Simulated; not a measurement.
# AlN (F-43m): N_i (6-fold void), q = −1, part 2 of 2

One charge state (−1) of a self-interstitial in AlN (F-43m), run in a cell of 54 host atoms with 1 N put in.

Plane-wave PAW DFT, r2SCAN; relaxation and single points of a defect supercell at fixed charge in a uniform background.

So far: The structure; Relaxation, r2SCAN.

## 3. Single point

Level of this step: plane-wave PAW DFT, r2SCAN; single point of a charged defect supercell on the structure relaxed with r2SCAN.

Defect states can disperse in a cell of this size, so the energy is taken again at a 2×2×2 shifted mesh, on the relaxed structure. This run also reports how far each state near the gap is spread, and the spin density at the nuclei.

The sampling is now a 2×2×2 shifted mesh.

Contents of qm1_M2.point/input.yaml:

```yaml
crystal:
  checkpoint: "../qm1_M2.relax.run"
  host: checkpoint
total_charge: -1
basis:
  ecutwfc: 500
  xc_grid: 2
hamiltonian:
  xc: r2scan
kpoints:
  mp_grid: { grid: [2, 2, 2], shift: [0.5, 0.5, 0.5] }
magnetization:
  spin_polarized: true
  initial_magnetization: 2
  spin_locking: { lock_magnetization: hard }
scf:
  occupations: { method: fermi_dirac, width: 0.01 }
  max_iter: 100
output:
  forces: true
  eigenvalues: true
  charged_corrections:
    epsilon: 4.64
    static_epsilon: 8.52
    defect_position: [0.875, 0.208333, 0.208333]
  eigenstates: { localisation: true }
  populations: true
  efg: {}
  band_densities: [{ bands: [v1, v1] }, { bands: [c1, c1] }]
  write_density: true
  write_potential: true
  volumetric_format: npy
checkpoint:
  read: "../qm1_M2.relax.run"
  write: "../qm1_M2.point.run"
  compress: false
  write_wavefunctions: false
  write_every: 100000
```

Started as:

```console
dft run input.yaml --threads 4 --pin off --max-ram 7536MiB --backend cpu --events-out ev --progress --plain --runs-dir out
```

Numbers of over 12 decimals in the logs are rounded to 6 here.

Output:

```text
[...]
crystal.checkpoint: the structure is that of <dir>, a `relax` run, at its step 16: its result, under r2scan at a charge of -1 e; 55 atoms read, 0 with a starting moment; crystal.structure_sha256 for this input is
[...]
Crystal: 55 atoms, lattice volume = 563.217 Å³
Basis set: ecut = 500 eV, 14331 PW (Γ), exchange–correlation on 144×144×144 points (8 copies of the dense FFT grid, shifted against one another)
Bands: 167, of which v1, the nominal top of the filled ones, is band 111 counted from 1 (110 counted from 0)
Symmetry: 1 space group operations
[...]
k-points: 4 of 8 (time reversal used)
[...]
Stability of the state it starts from, as read at its close in the collinear treatment: not read, because the mixer in use, unlike msr1, does not test its closes by its own steps (another_mixer); its run was given moments
Starting moments: Σ|m| = 2 μB on 55 of 55 sites; this step starts from the density that it was given
[...]
SCF iter   9: F=-25436.525825 eV  HF=-25436.525825 eV  |F-HF|=2.73e-9  |Δ(HF+E_count)|=   7.69e-8  Δρ=1.92e-6 (↑1.88e-6 ↓1.92e-6)  dr2=5.17e-8  dr2_τ=7.84e-10  dr2_m=1.22e-9  M=2.000 μB ∫|m|=2.198 μB  ethr=4.50e-11  ⟨swp⟩=18.9  Hψ=10782  notcnv=0
SCF 1 converged in 9 iterations: F = -25436.525825 eV  dr2 = 5.17e-8
[...]
this state was not tested for a lower state beside it, because the mixer in use, unlike msr1, does not test its closes by its own steps (another_mixer; see scf.mixing.algorithm and scf.lower_state_search)
SCF converged after 9 iterations
Magnetization: 2.0000 μB (112.0000 up, 110.0000 down)
Absolute magnetization: 2.2026 μB (∫|ρ↑−ρ↓|, with the PAW one-centre terms)
[...]
Per-site moments (μB) at R_I (Å): [(0.000158398, 0.747635), (-0.00157765, 0.745457), (0.00333751, 0.766303), [... 52 left out ...]
Free energy (F): -25436.525825 eV
[...]
Internal energy: -25436.525825 eV  (E = F + TS)
E sigma→0 (E₀):  -25436.525825 eV
Fermi energy:    8.998730 (↑ 9.683223, ↓ 8.998730) eV
[...]
--- Forces (eV/Å), atoms counted from 1 ---
  atom   1  Al     0.05093321     0.02179078     0.02320919
  atom   2  N     -0.04709194    -0.07713082    -0.07670872
  atom   3  Al     0.01695755     0.02098393     0.04864348
  [... 3 atoms left out ...]
  atom   7  Al     0.01550541     0.04761540     0.02186719
  [... 1 atom left out ...]
  atom   9  Al     0.04530730     0.04387701     0.04370230
  [... 29 atoms left out ...]
  atom  39  Al     0.03063423     0.03136908     0.06135624
  atom  40  N     -0.06238568    -0.05510461    -0.07639486
  [... 2 atoms left out ...]
  atom  43  Al     0.03170454     0.06128250     0.03450279
  atom  44  N     -0.06225353    -0.08333957    -0.05452444
  atom  45  Al    -0.01229283     0.06845699     0.06861172
  [... 9 atoms left out ...]
  atom  55  N      0.01137176    -0.09981932    -0.09742505
  max |Σ_I F_I| component: 5.24e-2 eV/Å
--- PAW observables at the nuclei: V_zz in 10²¹ V/m², potentials from the cell's mean, atoms counted from 1 ---
  [... 2 lines on atoms farther from the defect left out ...]
  atom   2  N  V_zz =    -2.507462   η = 0.2557   by run symmetry: allowed
            electrostatic potential = -517.481393 V   contact ρ = 1409.391548 e/Å³   contact ρ_s (e/Å³): all electrons -0.060651, valence -0.060308
  atom   3  Al V_zz =    -2.910527   η = 0.5581   by run symmetry: allowed
[...]
atom   7  Al V_zz =    -2.904876   η = 0.5591   by run symmetry: allowed
[...]
atom   9  Al V_zz =    -3.237063   η = 0.5240   by run symmetry: allowed
[...]
atom  39  Al V_zz =    -0.447815   η = 0.9904   by run symmetry: allowed
[...]
atom  40  N  V_zz =    -0.669198   η = 0.8657   by run symmetry: allowed
[...]
atom  43  Al V_zz =    -0.446466   η = 0.9859   by run symmetry: allowed
[...]
atom  44  N  V_zz =    -0.664766   η = 0.8611   by run symmetry: allowed
[...]
atom  45  Al V_zz =    -2.544936   η = 0.5263   by run symmetry: allowed
[...]
atom  55  N  V_zz =    -9.791347   η = 0.0054   by run symmetry: allowed
[...]
--- Charged-cell corrections in eV (Makov–Payne, q = -1.000 e, ε = 4.640 of the electrons, 8.520 with the ions) ---
[...]
E_corr1          = +0.542689  (monopole, q²α_M/2εL)
  F Makov-Payne    = n/a  (the rows are of the electrons' constant alone; dft place-levels tells what screens the charge)
[...]
--- Band table (eV; the first three rows and the last of 8) ---
[...]
[... further k-points left out ...]
--- Löwdin populations: 55 sites ---
  site symbol       q [e]    m [muB]
     0     Al      1.8841    -0.0003
     1      N      6.0776    -0.0010
     2     Al      1.8684    -0.0214
  [... 3 atoms left out ...]
     6     Al      1.8684    -0.0214
  [... 1 atom left out ...]
     8     Al      1.8683    -0.0229
  [... 29 atoms left out ...]
    38     Al      1.8829     0.0040
    39      N      6.0058     0.1872
  [... 2 atoms left out ...]
    42     Al      1.8829     0.0040
    43      N      6.0059     0.1868
    44     Al      1.8689    -0.0198
  [... 9 atoms left out ...]
    54      N      5.7279     1.1459
  spilling = 0.008656 (of n_electrons = 222.000000)
--- Band densities, each state counted as filled ---
  window                                       electrons  max residual (eV)  cut levels
  bands: [v1, v1]                    1.000000 + 1.000000             3.7e-4           0
  bands: [c1, c1]                    1.000000 + 1.000000             3.6e-4           0
```

Run time: 1.8 min. Hardware: 4 threads of Arm Neoverse V1, shared host; peak memory 3 GiB.

Under r2SCAN at a 2×2×2 shifted mesh the largest force component on this structure is 0.10 eV/Å.

States next to the filling edge at the first k-point, on the run's own zero (eigenstates.tsv). The participation number counts the atoms that a state is spread over, of 55; bands count from 0.

```csv
spin,band,energy (eV),occupation,participation,largest share on,share
down,104,6.577,1.00,18.5,N40,0.13
down,105,6.645,1.00,20.0,N46,0.13
down,106,6.645,1.00,19.2,N4,0.13
down,107,6.846,1.00,20.2,N28,0.12
down,108,6.851,1.00,18.9,N2,0.14
down,109,8.148,1.00,4.8,N55,0.37
down,110,9.718,0.00,4.6,N55,0.44
down,111,9.784,0.00,4.8,N55,0.42
down,112,11.955,0.00,46.4,Al37,0.03
down,113,12.032,0.00,50.0,Al27,0.03
down,114,12.057,0.00,49.6,Al1,0.03
up,106,6.574,1.00,21.8,N46,0.14
up,107,6.787,1.00,14.9,N2,0.17
up,108,6.788,1.00,20.4,N28,0.13
up,109,7.737,1.00,6.2,N55,0.34
up,110,7.963,1.00,7.3,N55,0.32
up,111,8.009,1.00,6.3,N55,0.33
up,112,11.942,0.00,46.4,Al37,0.03
up,113,11.978,0.00,50.1,Al37,0.03
up,114,12.035,0.00,49.9,Al37,0.03
up,115,12.244,0.00,52.3,N36,0.03
up,116,12.751,0.00,50.0,Al15,0.03
```

Under r2SCAN at the first k-point of a 2×2×2 shifted mesh, the highest filled state is spin down, spread over 5 of 55 atoms, and the lowest empty one, 1.57 eV above it, is spin down, spread over 5 of 55 atoms.

Valence electrons by atom (Löwdin), nearest atoms first, with the excess over far atoms of the same element, which can also hold differences between inequivalent host sites (the log counts sites from 0):

```csv
atom,distance from the centre (Å),electrons,excess
N55,0.95,5.728,-0.343
Al3,1.75,1.868,-0.011
Al7,1.76,1.868,-0.011
Al45,1.82,1.869,-0.011
N40,1.89,6.006,-0.065
N44,1.90,6.006,-0.065
N2,2.05,6.078,0.007
Al9,2.79,1.868,-0.011
```

The largest moments in the atoms' spheres: N55 0.87, N4 0.16, N8 0.16, N40 0.15, N44 0.14, N18 0.01 μB.

Isotropic hyperfine couplings from the contact spin densities (Fermi contact term with core polarisation, no dipolar part), the largest:

```csv
atom,isotope,distance from the centre (Å),contact spin density (e/Å³),A (MHz)
N4,14N,2.91,0.847,20.3
N8,14N,2.92,0.845,20.2
Al9,27Al,2.79,-0.231,-20.0
Al3,27Al,1.75,-0.225,-19.4
Al7,27Al,1.76,-0.225,-19.4
Al45,27Al,1.82,-0.217,-18.7
N55,14N,0.95,0.777,18.6
N40,14N,1.89,0.761,18.2
N44,14N,1.90,0.761,18.2
Al5,27Al,4.17,0.0350,3.0
```

Spin density in the ac plane at fractional y = 0.208, through the centre, with atoms of N within 0.45 Å of it.

Ten even steps from '0' (-0.08 × 1e-1 e/Å³) to '9' (7.79 × 1e-1 e/Å³), each cell a mean:
```
00000000000000000000000000
00000000000000000000000000
00000000000000000000000000
00000000000000000000000000
00000000000000000000000000
00000000000000000000000000
00000000000000000000000000
00000000000000000000000000
00000000000000000000000000
00000000000000000000000000
00000000000000000000000000
00000000000000000000000000
00000000000000000000000000
00000000000000000000000000
00000000000000000000000000
00000000000000000000002320
00000000000000000000014994
20000000000000000000002898
20000000000000000000000212
00000000000000000000000000
00000000000000000000000000
00000000000000000000000000
00000000000000000000000000
00000000000000000000000000
```
Columns run along a (9.3 Å), rows up along c (9.3 Å). Atoms in or near the plane, at fractional coordinates: N at (0.92, 0.25).

Electrostatic potential energy in the ac plane at fractional y = 0.208, through the centre, with atoms of N within 0.45 Å of it. With pseudopotentials it is smooth inside the atoms' cores, unlike the true potential.

Ten even steps from '0' (-1 eV) to '9' (12 eV), each cell a mean:
```
53356787764567777654577877
77777887887778777777788877
88999887889998877789998888
78999987789999987789999887
67899987667999976568999876
24689986424799985335899874
10368986301478886202689874
31257887521367887522578876
65467777764567887765678877
87778877777788877888888877
89999887789999887889999878
89999987789999987789999877
67999987667999987667999876
35799986434799986435799874
22579986301579987312588875
42468887521368887632464245
66678887765567888765661001
37888887787788877888883000
28999887789999877889998300
58999987788999987789999853
57899987667999986668999875
12589986324789975335899863
00158886300478885202688863
10047887520367886411478875
```
Columns run along a (9.3 Å; values clipped at the 3rd and 97th percentile), rows up along c (9.3 Å). Atoms in or near the plane, at fractional coordinates: N at (0.92, 0.25).

Valence density in the ac plane at fractional y = 0.208, through the centre, with atoms of N within 0.45 Å of it. It is the smooth field of the valence electrons, not physical close to the nuclei.

Ten steps, logarithmic in the rise over the least value, from '0' (0.1 e/Å³) to '9' (3.2 e/Å³), each cell a mean:
```
34443101244442101345432002
23332100123322100123321000
11121100001111111111111000
21100112221000122221000122
43210123443100124442100134
55421023555310124554310134
66532113566531124565421134
56542112456542113556531124
44543101245442101344432012
23332100123332100123321000
11111101111111101111110001
21100012221000112210000122
43210023443100123432100123
55421024555310124554222234
55532013566531124565444444
55542112456542113455556765
54432101245442101344457997
74322100123332100122347999
75210000011111000001124799
65200012221000112210002467
54200023443100123432100245
44310024554310124554310124
55431013566531124565421124
45542112456542113556531013
```
Columns run along a (9.3 Å), rows up along c (9.3 Å). Atoms in or near the plane, at fractional coordinates: N at (0.92, 0.25).

From the caveats of place-levels on the r2SCAN run of this state at a 2×2×2 shifted mesh, each cut to its opening words:

- charge −1 (2 μB): its displacements don't fall off away from the defect: farther atoms stand 0.022 Å off the host's places
- charge −1 (2 μB): flagged: stability check not made

## 4. Summary of results

```yaml
charge: −1
total_moment: 2.00 μB, locked in the input
energy_over_the_lowest_state_of_this_charge_uncorrected: 1.68 eV
energy_gained_in_the_first_finished_relaxation_of_this_state_as_set_up: 5.95 eV, from the start as set up
largest_displacement_from_the_places_given_at_the_start: 0.95 Å
neighbours_of_n55: Al 1.84, Al 1.86, Al 1.86, Al 1.87, N 2.26, N 2.26, N 2.29, N 2.29 Å
correction_by_place_levels_image_charge_and_alignment_r2scan: 0.16 eV
highest_filled_state_at_the_first_k_point: spin down, spread over 5 of 55 atoms
lowest_empty_state_at_the_first_k_point: 1.57 eV above it, spin down, spread over 5 of 55 atoms
largest_moment_in_an_atom_s_sphere: 0.87 μB on N55
largest_contact_hyperfine_coupling: 20 MHz (14N, N4)
```

What this shows: At charge −1 the cell relaxes by 5.95 eV from its start (a figure that depends in part on that start) in its first finished relaxation; after the last one (r2SCAN) atoms stand up to 0.95 Å from the places given at the start; at the first k-point the highest filled state is spread over 5 of 55 atoms and the lowest empty one lies 1.57 eV above it. place-levels (r2SCAN) holds charge −1 at 0 μB (lowest) and 2 μB (1.72 eV over the lowest), and puts (0/−1) at 2.59 eV and (−1/−2) at 4.89 eV (no change of the lowest state) above the valence top, with a gap of 3.93 eV. Another run of this charge, with another spin or start, lies 1.68 eV lower under r2SCAN at a 2×2×2 shifted mesh, so this is not the ground state. The energy fell by 5.945 eV from the randomly displaced start; against the sites as typed, N55 ends farthest off, by 0.95 Å, once the mean shift is taken out. N55 ends 0.95 Å from where it was put, so the defect's name tells the start alone. Keep in mind: r2SCAN makes the gap too small and tends to spread out bound carriers.

[Logs are printed without paths, hosts, clocks, repeated set-up lines and the standing remarks that a program may print on its own settings, such as how far it seeks lower states.]

[Hosts, paths, dates, database ids (printed as entryN), source tags and the programs' standing remarks are cut or masked in the printed files.]

[A defect's name tells the site on which it was built; relaxed atoms can leave that site.]

[For some hosts the program warned that the k-mesh of the response run may be too coarse for force constants and the static dielectric constant; such warnings are not shown here.]
